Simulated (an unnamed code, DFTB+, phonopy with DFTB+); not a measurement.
# TiB2 (P6/mmm): a ladder of cost for phonons, part 2 of 3

Aim: how near do cheap force models come to DFT for the phonons of TiB2 (P6/mmm)?

unnamed code; DFT LDA, scalar-relativistic, plane waves, PAW (first level; the others are named where they enter).

So far. Step 4 (Relaxing the cell and atoms): Little changed from the start: no atom moved by 0.005 Å and no cell edge by 0.1 %. Step 5 (Tight relaxation): The pressure is down to 1.1e-5 GPa, small enough for phonons. The relaxed cell has a = 2.994, c = 3.159 Å (conventional setting).

### Step 6. Linear response in the unnamed code

Linear response needs no supercell and no finite shift, so it serves as the reference.

Contents of input.yaml:

```yaml
crystal:
  lattice:
    - [2.9938723934, 0.0, 0.0]
    - [-1.4969361967, 2.5927695484, 0.0]
    - [0.0, 0.0, 3.1594239564]
  atoms:
    - { symbol: Ti, position: [0.0, 0.0, 0.0] }
    - { symbol: B, position: [0.3333333333, 0.6666666667, 0.5] }
    - { symbol: B, position: [0.6666666667, 0.3333333333, 0.5] }
kpoints:
  mp_grid: { grid: [15, 15, 12] }
hamiltonian:
  xc: lda
scf:
  occupations: { method: methfessel_paxton, width: 0.15 }
output:
  eigenvalues: true
phonons:
  method: dfpt
  qmesh: [3, 3, 3]
  temperatures: { t_max: 1000, t_step: 50 }
  qpath:
    path:
      - [[0.0, 0.0, 0.0], [0.5, 0.0, 0.0], [0.33333333, 0.33333333, 0.0], [0.0, 0.0, 0.0], [0.0, 0.0, 0.5], [0.5, 0.0, 0.5], [0.33333333, 0.33333333, 0.5], [0.0, 0.0, 0.5]]
      - [[0.5, 0.0, 0.5], [0.5, 0.0, 0.0]]
      - [[0.33333333, 0.33333333, 0.5], [0.33333333, 0.33333333, 0.0]]
    npoints: 12
```

The run is started by

```bash
$ dft run input.yaml --threads 2 --pin off --max-ram 5120MiB --backend cpu --events-out ev --progress --plain --runs-dir out
```

Numbers of over 12 decimals in the logs are rounded to 6 here.

Output:

```text
Warning: phonons: the dynamical matrix that this run interpolates holds no multipole term above the dipole-dipole one, and a site of this crystal is no centre of inversion, so its interpolated transverse optical and acoustic branches and sound speeds can stay off near Gamma, and the density of states and the thermodynamics with them. What a run solves at a wave vector of phonons.qpoints, Gamma apart, where the deck admits one, is free of this, and under fd what a larger phonons.supercell samples
[...]
Crystal: 3 atoms, lattice volume = 24.525 Å³
Basis set: ecut = 420 eV, 467 PW (Γ), exchange–correlation on 48×48×48 points (8 copies of the dense FFT grid, shifted against one another)
Bands: 13, of which v1, the nominal top of the filled ones, is band 9 counted from 1 (8 counted from 0)
Symmetry: 24 space group operations
k-points: 189 of 2700
[...]
SCF iter   1: F=—  HF=-2753.304348 eV  |F-HF|=—  |Δ(HF+E_count)|=         —  Δρ=6.10e-3  dr2=4.87e-3  ethr=1.77e-3  ⟨swp⟩=4.4  Hψ=12228  notcnv=0
[...]
SCF iter   7: F=-2753.302535 eV  HF=-2753.302535 eV  |F-HF|=4.55e-13  |Δ(HF+E_count)|=  1.82e-11  S|Δr|=    0.00e0  Δρ=7.40e-8  dr2=4.08e-13  ethr=1.00e-12  ⟨swp⟩=5.4  Hψ=9860  notcnv=0
SCF 1 converged in 7 iterations: F = -2753.302535 eV  dr2 = 4.08e-13
[...]
SCF iter   1: F=—  HF=-2753.302535 eV  |F-HF|=—  |Δ(HF+E_count)|=         —  Δρ=6.77e-8  dr2=3.56e-13  ethr=1.04e-9  ⟨swp⟩=3.3  Hψ=20358  notcnv=0
eigensolver tolerance schedule: the retry pair's looser diagonalisation over-reported the residual by 526601.61 of it (diagonalisation noise at 0.21 of the residual, at the tolerance the schedule requests for it); recorded, not acted on — ethr = c·dr2/N_el stays at c = 1.0e-1
[...]
SCF iter   2: F=-2753.302535 eV  HF=-2753.302535 eV  |F-HF|=0.00e0  |Δ(HF+E_count)|=  1.33e-10  S|Δr|=    0.00e0  Δρ=4.70e-8  dr2=3.52e-13  ethr=1.00e-12  ⟨swp⟩=3.5  Hψ=6983  notcnv=0
SCF 2 converged in 2 iterations: F = -2753.302535 eV  dr2 = 3.52e-13
phonons: the bands overlap, so this run is a metal and interpolates without the dipole-dipole term. If the crystal is really an insulator or semiconductor, its LO-TO splitting is missing
NSCF: frozen V_eff on 189 k-points
[...]
DFPT response loops at q = (0, 0, 0) (fractional): preconditioner auto → Kerker (q_TF=auto, 2.591 Å⁻¹) (partly filled bands, converged f_vac=0.000); β = 1.00, the filter's whole step (`scf.mixing.beta` (0.50) is not read by the response loops under this deck's `scf.mixing.preconditioner`; to damp them name `kerker` or `kerker_dos`, under which they read `scf.mixing.beta`, and type it under 1.00, their step now; both keys bind the ground state too); Broyden in place of MSR1
[...]
SCF converged after 7 iterations
[...]
Free energy (F): -2753.302535 eV
[...]
Internal energy: -2753.302390 eV  (E = F + TS)
E sigma→0 (E₀):  -2753.302499 eV
Entropy (-TS):   -0.000145 eV (-0.048 meV/atom)
Fermi energy:    15.637816 eV
[...]
--- Band table (eV; the first three rows and the last of 189) ---
  k-point 0: bands = [... 5 lower, 12.8502, 12.8502, 13.4060, 13.4436, 17.6266, 17.6266, 19.5228, 19.5228]
  k-point 1: bands = [... 5 lower, 12.3527, 12.9276, 12.9276, 14.4040, 17.3618, 17.3618, 19.3481, 19.3481]
  k-point 2: bands = [... 5 lower, 11.2209, 13.1577, 13.1577, 15.2898, 16.7963, 16.7963, 18.8621, 18.8621]
  k-point 188: bands = [... 5 lower, 6.9874, 9.8787, 12.4093, 12.4093, 18.3129, 20.2373, 20.2373, 20.3996]
--- Phonons (Γ-DFPT): 4 representative perturbations + reference (Σ response iterations 12) ---
  ASR residual: 1.911e-5 → 0.000e0 eV/Å²; symmetrization residual: 1.042e-7 eV/Å²
  ASR residual per site (eV/Å²): 1.39e-5 1.91e-5 1.91e-5
  Γ frequencies (cm⁻¹): 0.00 0.00 0.00 536.83 536.83 538.27 570.67 913.20 913.20
--- Phonons (arbitrary-q DFPT): 6 irreducible q on the 3×3×3 mesh ---
  q = [0.0000, 0.0000, 0.0000] (star 1, of the zone-centre solve; hermiticity 1.02e-8, symmetrization 5.08e-13): 0.00 0.00 0.00 536.83 536.83 538.27 570.67 913.20 913.20
  q = [0.0000, 0.0000, 0.3333] (star 2, 4 solved perturbations in 2184 linear systems a pass and spin channel, the states on 768 of 2700 k-point pairs; hermiticity 1.41e-8, symmetrization 3.18e-12): 250.31 250.31 309.37 474.48 474.48 544.47 631.72 925.96 925.96
  q = [0.0000, 0.3333, 0.0000] (star 6, 6 solved perturbations on 840 of 2700 k-point pairs; hermiticity 1.55e-8, symmetrization 2.19e-12): 278.10 285.45 346.47 530.26 540.53 575.58 691.79 898.85 914.81
[...]
sum rule: each row above includes the acoustic sum rule's correction from the zone centre's row sums; it moved no ω² by more than (0.69 cm⁻¹)²
  mesh force constants: q→R imaginary residual 1.80e-16; ASR residual 1.911e-5 → 0.000e0 eV/Å²; symmetrization residual 2.842e-14 eV/Å²
  interpolated dispersion: 111 rows × 9 modes
  density of states and harmonic sums: on the 24×24×21 q-mesh, interpolated from the force constants of a 3×3×3 supercell (no non-analytic term)
  largest difference from the sums on the solved wave vectors: F 1.73e-2 eV, S 2.68e-5 and C_V 9.55e-6 eV/K
  zero-point energy: 0.316814 eV/cell   skipped modes (ω ≤ 0): 3   left out of the sums: 2.76e-5 of the cell's modes: C_V's classical limit lies that fraction below 3 k_B per atom; for a crystal, a wire or a layer, F and S can be off by more, and a phonons.interpolated_qmesh denser along its periods is the remedy for the sampling
```

Elapsed: 4 min, on 2 threads of Intel Xeon Platinum 8488C (Sapphire Rapids), shared host; peak memory 1.6 GiB.

Numbers from this step:

| Quantity | Value |
| --- | --- |
| sum-rule residual before enforcement | 1.91e-5 eV/Å² |
| lowest frequency on the path | 0 cm⁻¹ |
| share of modes beyond 3i cm⁻¹ on the dense interpolated mesh | 0 |
| mean frequency | 567.9 cm⁻¹ |
| Debye temperature (second moment) | 1133 K |
| logarithmic mean frequency | 521 cm⁻¹ |
| highest optical zone-centre mode (no LO-TO term) | 913.2 cm⁻¹ |
| lowest optical zone-centre mode | 536.8 cm⁻¹ |
| lowest mode on the q mesh (acoustic ones at the zone centre apart) | 250.3 cm⁻¹ |
| zero-point energy per atom | 105.6 meV |
| heat capacity at 300 K | 14.21 J/(mol atoms K) |
| vibrational entropy at 300 K | 8.943 J/(mol atoms K) |

Frequencies (cm⁻¹) at each irreducible wavevector; negative means imaginary. Frequencies by wavevector:

| q (fractions) | star | mode 1 | mode 2 | mode 3 | mode 4 | mode 5 | mode 6 | mode 7 | mode 8 | mode 9 |
| --- | --- | --- | --- | --- | --- | --- | --- | --- | --- | --- |
| 0 0 0 | 1 | 0 | 0 | 0 | 536.8 | 536.8 | 538.3 | 570.7 | 913.2 | 913.2 |
| 0 0 0.3333 | 2 | 250.3 | 250.3 | 309.4 | 474.5 | 474.5 | 544.5 | 631.7 | 926 | 926 |
| 0 0.3333 0 | 6 | 278.1 | 285.4 | 346.5 | 530.3 | 540.5 | 575.6 | 691.8 | 898.9 | 914.8 |
| 0 0.3333 0.3333 | 12 | 294.9 | 327.1 | 349.7 | 524.3 | 566.6 | 608.4 | 686.8 | 896.6 | 905.7 |
| 0.3333 0.3333 0 | 2 | 349.2 | 349.2 | 358 | 557.9 | 557.9 | 656.9 | 773.8 | 773.8 | 935.5 |
| 0.3333 0.3333 0.3333 | 4 | 333.6 | 333.6 | 347.7 | 578.9 | 578.9 | 644.4 | 778 | 778 | 923.5 |

No LO-TO term; unit eigenvectors of the mass-weighted matrix. Modes at Γ, with each element's share of the kinetic energy:

```
mode  frequency (cm⁻¹)  Ti %  B %
   1               0.0    69   31
   2               0.0    69   31
   3               0.0    69   31
   4             536.8    31   69
   5             536.8    31   69
   6             538.3    31   69
   7             570.7     0  100
   8             913.2     0  100
   9             913.2     0  100
```

Displacements in mode 4 (536.8 cm⁻¹), the largest set to 1:
```
Ti1  0.00 -0.45  0.00
B2   0.00  1.00  0.00
B3   0.00  1.00  0.00
```

Displacements in mode 8 (913.2 cm⁻¹), the largest set to 1:
```
Ti1  0.00  0.00  0.00
B2   0.06  1.00  0.00
B3  -0.06 -1.00  0.00
```

The lowest mode on the 3×3×3 mesh, acoustic ones at Γ apart, lies at 250 cm⁻¹.

### Step 7. Displaced cells, DFTB+ GFN1-xTB

Moving one atom of a 3×3×3 supercell by 0.02 Å and reading all forces gives a row of force constants; symmetry keeps the number of cells small. Extended tight binding keeps a minimal basis and fitted matrix elements, to save cost against DFT; its parameters were fitted to molecules.

This step: GFN1-xTB tight binding, periodic (DFTB+ 25.1).

Contents of forces.py:

```python
import os
import numpy as np
from ase.io import read, write
from ase.units import Rydberg
from ase.calculators.dftb import Dftb
from glob import glob

def calculator(label):
    return Dftb(label=label, directory=label, kpts={'size': (5, 5, 4), 'gamma': True}, Hamiltonian_='xTB', Hamiltonian_Method='GFN1-xTB', Hamiltonian_SCCTolerance=1e-8, Hamiltonian_MaxSCCIterations=200, Hamiltonian_Filling='Fermi { Temperature [K] = 1160 }', Hamiltonian_Mixer='Broyden { MixingParameter = 0.1 }')

forces = []
for name in sorted(glob('POSCAR-*')):
    atoms = read(name, format='vasp')
    atoms.calc = calculator(name.replace('POSCAR', 'disp'))
    forces.append(atoms.get_forces())
    print(name, 'energy', round(atoms.get_potential_energy(), 6), 'eV  largest force', round(float(abs(forces[-1]).max()), 5), 'eV/A', flush=True)
np.save('forces.npy', np.array(forces))
```

Contents of POSCAR:

```
Ti B 
 1.0000000000000000
     2.9938723934459555    0.0000000000288659    0.0000000000000000
    -1.4969361967479762    2.5927695483986843    0.0000000000000000
     0.0000000000000000    0.0000000000000000    3.1594239564064313
 Ti  B  
   1   2
Direct
 -0.0000000000000000 -0.0000000000000000  0.0000000000000000
  0.3333333333333334  0.6666666666666667  0.5000000000000001
  0.6666666666666667  0.3333333333333334  0.5000000000000001
```

Contents of displace.py:

```python
import phonopy
from phonopy.interface.calculator import read_crystal_structure, write_supercells_with_displacements
cell, info = read_crystal_structure('POSCAR', interface_mode='vasp')
ph = phonopy.Phonopy(cell, supercell_matrix=[3, 3, 3], primitive_matrix='P')
ph.generate_displacements(distance=0.02)
write_supercells_with_displacements('vasp', ph.supercell, ph.supercells_with_displacements)
ph.save('phonopy_disp.yaml')
print(len(ph.supercells_with_displacements), 'displaced supercells of', len(ph.supercell), 'atoms')
```

The run is started by

```bash
$ python displace.py
$ OMP_NUM_THREADS=2 python forces.py
```

Output:

```text

```

The run was cut off at its time limit.

The time allotted to this level ran out, so this level gives no phonons.

### Step 8. Relaxing the cell, DFTB+ GFN1-xTB

A level has its own equilibrium cell, which is sought here; levels that aren't relaxed below take the first one's cell. 

Contents of relax.py:

```python
import os
import numpy as np
from ase.io import read, write
from ase.units import Rydberg
from ase.calculators.dftb import Dftb
from ase.constraints import FixSymmetry
from ase.optimize import BFGS
from ase.filters import FrechetCellFilter

def calculator(label):
    return Dftb(label=label, directory=label, kpts={'size': (15, 15, 12), 'gamma': True}, Hamiltonian_='xTB', Hamiltonian_Method='GFN1-xTB', Hamiltonian_SCCTolerance=1e-8, Hamiltonian_MaxSCCIterations=200, Hamiltonian_Filling='Fermi { Temperature [K] = 1160 }', Hamiltonian_Mixer='Broyden { MixingParameter = 0.1 }')

atoms = read('POSCAR')
atoms.set_constraint(FixSymmetry(atoms))
atoms.calc = calculator('relax')
opt = BFGS(FrechetCellFilter(atoms), trajectory='relax.traj')
if not opt.run(fmax=0.002, steps=60):
    raise RuntimeError('relaxation not converged')
print('cell', atoms.cell.cellpar().round(4), 'volume per atom', round(atoms.get_volume() / len(atoms), 4))
atoms.set_constraint()
if not os.environ.get('OMPI_COMM_WORLD_RANK', '0').strip('0'):
    write('POSCAR_relaxed', atoms, format='vasp', direct=True, parallel=False)
```

POSCAR is that of step 7.

The run is started by

```bash
$ OMP_NUM_THREADS=2 python relax.py
```

Output:

```text

```

The run was cut off at its time limit.

The time allotted to this level ran out, so this level gives no phonons.

### Step 9. Relaxing the cell, DFTB+ GFN2-xTB

A level has its own equilibrium cell, which is sought here; levels that aren't relaxed below take the first one's cell. Extended tight binding keeps a minimal basis and fitted matrix elements, to save cost against DFT; its parameters were fitted to molecules.

This step: GFN2-xTB tight binding, periodic (DFTB+ 25.1).

relax.py: that of step 8 with these lines changed.

```diff
@@ -10,3 +10,3 @@
 def calculator(label):
-    return Dftb(label=label, directory=label, kpts={'size': (15, 15, 12), 'gamma': True}, Hamiltonian_='xTB', Hamiltonian_Method='GFN1-xTB', Hamiltonian_SCCTolerance=1e-8, Hamiltonian_MaxSCCIterations=200, Hamiltonian_Filling='Fermi { Temperature [K] = 1160 }', Hamiltonian_Mixer='Broyden { MixingParameter = 0.1 }')
+    return Dftb(label=label, directory=label, kpts={'size': (15, 15, 12), 'gamma': True}, Hamiltonian_='xTB', Hamiltonian_Method='GFN2-xTB', Hamiltonian_SCCTolerance=1e-8, Hamiltonian_MaxSCCIterations=200, Hamiltonian_Filling='Fermi { Temperature [K] = 1160 }', Hamiltonian_Mixer='Broyden { MixingParameter = 0.1 }')
```

POSCAR is that of step 8.

The run is started by

```bash
$ OMP_NUM_THREADS=2 python relax.py
```

Output:

```text

```

The run was cut off at its time limit.

The time allotted to this level ran out, so this level gives no phonons.

### Step 10. Forces on displaced supercells, DFTB+ IPEA1-xTB

Extended tight binding keeps a minimal basis and fitted matrix elements, to save cost against DFT; its parameters were fitted to molecules.

This step: IPEA1-xTB tight binding, periodic (DFTB+ 25.1).

forces.py: that of step 7 with these lines changed.

```diff
@@ -8,3 +8,3 @@
 def calculator(label):
-    return Dftb(label=label, directory=label, kpts={'size': (5, 5, 4), 'gamma': True}, Hamiltonian_='xTB', Hamiltonian_Method='GFN1-xTB', Hamiltonian_SCCTolerance=1e-8, Hamiltonian_MaxSCCIterations=200, Hamiltonian_Filling='Fermi { Temperature [K] = 1160 }', Hamiltonian_Mixer='Broyden { MixingParameter = 0.1 }')
+    return Dftb(label=label, directory=label, kpts={'size': (5, 5, 4), 'gamma': True}, Hamiltonian_='xTB', Hamiltonian_Method='IPEA1-xTB', Hamiltonian_SCCTolerance=1e-8, Hamiltonian_MaxSCCIterations=200, Hamiltonian_Filling='Fermi { Temperature [K] = 1160 }', Hamiltonian_Mixer='Broyden { MixingParameter = 0.1 }')
```

POSCAR is that of step 9.

displace.py is that of step 7.

The run is started by

```bash
$ python displace.py
$ OMP_NUM_THREADS=2 python forces.py
```

Output:

```text
POSCAR-001 energy -3029.005229 eV  largest force 0.41968 eV/A
POSCAR-002 energy -3029.00586 eV  largest force 0.42704 eV/A
```

The largest force component is 0.43 eV/Å.

(Part 2 of 3 ends here.)

[Host names and launcher messages were left out of these logs when they were recorded.]

[Logs are printed without paths, hosts, clocks, repeated set-up lines and the standing remarks that a program may print on its own settings, such as how far it seeks lower states.]

[Hosts, paths, dates, database ids (printed as entryN), source tags and the programs' standing remarks are cut or masked in the printed files.]
